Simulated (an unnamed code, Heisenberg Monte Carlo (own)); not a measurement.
# From J_ij to an ordering temperature, by hand: CrPbO3

Given the computed couplings of CrPbO3, work out by hand what they imply, and check the program's own numbers.

Main program and level: unnamed code; PBE with U = 3.5 eV on Cr d; plane-wave spin-polarised DFT, collinear, PAW, exchange couplings from one run's states; PAW set soft_1.

## 1. The structure

Symmetry: Pm-3m, No. 221, cubic system. Conventional cell: a = 4.011 Å, b = 4.011 Å, c = 4.011 Å, α = 90.00°, β = 90.00°, γ = 90.00°. Cr has 6 O at 2.01 Å nearest. Pb has 12 O at 2.84 Å nearest. Nearest to O lie 2 Cr at 2.01 Å. Farther neighbours and most contacts between anions are not listed.

## 2. What the run gave

input.yaml

```yaml
crystal:
  lattice:
    - [4.0112, 0.0, 0.0]
    - [0.0, 4.0112, 0.0]
    - [0.0, 0.0, 4.0112]
  atoms:
    - { symbol: Cr, position: [0.0, 0.0, 0.0], spin: 2.2 }
    - { symbol: Pb, position: [0.5, 0.5, 0.5] }
    - { symbol: O, position: [0.0, 0.0, 0.5] }
    - { symbol: O, position: [0.0, 0.5, 0.0] }
    - { symbol: O, position: [0.5, 0.0, 0.0] }
magnetization:
  spin_polarized: true
kpoints:
  mp_grid: { grid: [6, 6, 6] }
  band_path:
    path:
      - [0.0, 0.0, 0.0]
      - [0.0, 0.5, 0.0]
      - [0.5, 0.5, 0.0]
      - [0.0, 0.0, 0.0]
      - [0.5, 0.5, 0.5]
      - [0.0, 0.5, 0.0]
      - [0.5, 0.5, 0.5]
    npoints: 11
hamiltonian:
  xc: pbe
  hubbard:
    sites: [{ species: Cr, l: d, u_eff: 3.5, starting_ns: occupation_matrices }]
    projectors: ortho-atomic
  pseudopotentials: { kind: paw, paw: { folder: soft_1 } }
scf:
  occupations: { method: fermi_dirac, width: 0.05 }
  lower_state_search: "off"
output:
  write_bands: true
  eigenstates:
    nscf_kmesh: { grid: [8, 8, 8] }
    top_band: c46
    exchange_couplings: { magnetic: [{ species: Cr }] }
checkpoint:
  read: ground.run
```

On the command line:

```
dft run input.yaml --threads 4 --pin off --max-ram 8192MiB --backend cpu --events-out ev --progress --plain --runs-dir out
```

Numbers of over 12 decimals in the logs are rounded to 6 here.

The log of the run:

```text
[...]
k-point 0 ↑: bands = [... 19 lower, 8.6347, 8.6347, 8.6347, 8.8729, 8.8729, 8.8729, 10.8891, 10.8891, ... 3 higher]
  k-point 1 ↑: bands = [... 19 lower, 8.5171, 8.5731, 8.8072, 8.8072, 9.0281, 9.0281, 10.8911, 11.6639, ... 3 higher]
  k-point 2 ↑: bands = [... 19 lower, 8.4562, 8.9371, 8.9371, 9.0741, 9.4418, 9.4418, 10.8954, 12.4955, ... 3 higher]
  k-point 19 ↓: bands = [... 19 lower, 9.2873, 9.2873, 9.2873, 13.9894, 13.9894, 13.9894, 15.8340, 15.8340, ... 3 higher]
Occupation matrices written to <dir>
[key lines of the parts left out:]
SCF converged after 15 iterations
Magnetization: 2.0007 μB (24.0003 up, 21.9997 down)
Free energy (F): -16985.930176 eV
Fermi energy:    9.697309 eV
```

Wall time 34 s (4 threads of Intel Xeon at 2.60GHz (Ice Lake), shared host); peak memory 1.3 GiB; 2.1 min of CPU time.

This run about the ferromagnetic state, at constrained moments, gave the couplings below. The convention is E = −Σ J_ij e_i·e_j over ordered pairs of unit vectors, so every pair counts twice and J > 0 favours parallel moments. The Cr atoms that carry the moments see the same couplings, so one of them stands for all; s is +1 for neighbours whose moment is parallel in this state and −1 for opposed ones.

```tsv
distance (Å)	neighbours z	s	J (meV)
4.01	6	+1	3.94
5.67	12	+1	2.19
6.95	8	+1	1.44
```

Shells beyond 6.95 Å are left out: from this cut on the running sum stays, over the next shells, within 2.5 % of the sum out to 9.8 Å, so closeness to the program's value is partly built in; the exercise shows the formula.

## 3. The molecular field

In mean field each spin sees h = 2 J₀ m along its own direction, with J₀ = Σ z s J (the 2 comes from counting each pair twice). For classical unit spins m = coth x − 1/x with x = h/k_BT, which is x/3 for small x, so order sets in at k_BT = 2 J₀/3.

| distance (Å) | z × s × J | term (meV) | running J₀ (meV) | 2 J₀/3k_B (K) |
| --- | --- | --- | --- | --- |
| 4.01 | 6 × (+1) × (3.94) | 23.6 | 23.6 | 183 |
| 5.67 | 12 × (+1) × (2.19) | 26.3 | 49.9 | 386 |
| 6.95 | 8 × (+1) × (1.44) | 11.5 | 61.4 | 475 |

With k_B = 0.08617 meV/K: T = 2 × 61.44 / (3 × 0.08617) = 475 K. The program, summing all shells, gives 483 K.

## 4. Spin waves

A small precession e_i ∝ exp(iq·R_i) about the ferromagnet obeys ħω(q) = (2g/μ)[J(0) − J(q)], without damping, with g = 2, μ = 2.004 the moment in Bohr magnetons that a rotation carries, and J(q) = Σ J cos(q·R). At the point X, q = (0.000, 0.500, 0.000) in fractions of the reciprocal vectors:

| distance (Å) | z | Σ cos(q·R) | (z − Σ cos) × J (meV) |
| --- | --- | --- | --- |
| 4.01 | 6 | 2.00 | 15.8 |
| 5.67 | 12 | -4.00 | 35.0 |
| 6.95 | 8 | -8.00 | 23.0 |

The sum is 73.8 meV, so ħω = 4 × 73.84 / 2.004 = 147 meV. The program's branch has 149 meV there.

## 5. Long waves

For small q, 1 − cos(q·R) ≈ (q·R)²/2, and the mean over directions gives q²R²/6. So ħω = D q² with D = (4/μ) Σ z J R²/6 = 593 meV Å² from the listed shells; the program's fit gives 629 meV Å². The weight R² lets far shells count more here than in J₀, so the short table is less accurate for D.

## 6. Energies of other orders

The energy of a collinear order is −Σ z s J a spin, with the signs s of that order. Summed by program over every pair out to 9.8 Å, against the free energies of self-consistent runs at a smearing of 0.05 eV (meV a magnetic atom, above «ferro +»; q in fractions of the reciprocal vectors of the smallest cell):

| typed order | from the couplings | self-consistent | largest moment (μB) |
| --- | --- | --- | --- |
| antiferro q=(0,1/2,1/2) +− | 68.5 | 79.7 | 2.22 |
| antiferro q=(0,0,1/2) +− | 74.8 | 82.0 | 2.20 |
| antiferro q=(1/2,1/2,1/2) +− | 73.1 | 111 | 2.23 |

## 7. Results

```yaml
j0_from_the_table: 61.4 meV
mean_field_temperature_by_hand: 475 K
mean_field_temperature_of_the_program: 483 K
magnon_at_x_by_hand_and_by_the_program: 147 and 149 meV
spin_wave_stiffness_by_hand_and_by_the_program: 593 and 629 meV Å²
```

In words: The table gives J₀ = 61.4 meV and a mean-field temperature of 475 K, 1.6 % from the program's value. Summed by distance, the neighbours at 5.67 Å support the order most, with 26.3 meV. The couplings miss the energies of the other orders by up to 34 %; leaving out the last 1 Å of pairs moves the sums by up to 2.79 meV. Fluctuations lower the estimate: 405 K by Tyablikov, 384 K by Monte Carlo (own code), smoothed heat-capacity peak and 427 K by its susceptibility peak, against 483 K in mean field. The measured 200 K (Neel temperature; “Unraveling structural, electronic, and magnetic ambiguities in Pb1-deltaCrO3 with an insulating charge-transfer band structure” (2024, arxiv:2410.11649)) is not set against the computed temperatures: the state computed is of another kind than the measured one, or its couplings lead away from it.

Caveats: This exercise is set only for crystals whose listed pairs give the program's mean-field value within 4 %, so that agreement is no test of the method. Temperatures are for classical spins of fixed length. The cell is a database entry; whether it is the phase that this substance takes at low temperature was not checked, so the results belong to this structure alone. The program's own search for lower states was off in the run that this rests on. This state has no gap, for one spin at least. Whether the real crystal is a metal was not checked: correlation or a distortion that this level or cell lacks can open a gap in such compounds, and a U can create order in a metal.

[Logs and program files are shortened in this print: banners, set-up blocks, solver, clock and traceback lines can be left out without a mark of their own.]

[Logs are printed without paths, hosts, clocks, repeated set-up lines and the standing remarks that a program may print on its own settings, such as how far it seeks lower states.]

[Hosts, paths, dates, database ids (printed as entryN), source tags and the programs' standing remarks are cut or masked in the printed files.]

[Where a cell is said to come from a database of computed structures, the database is the Materials Project.]
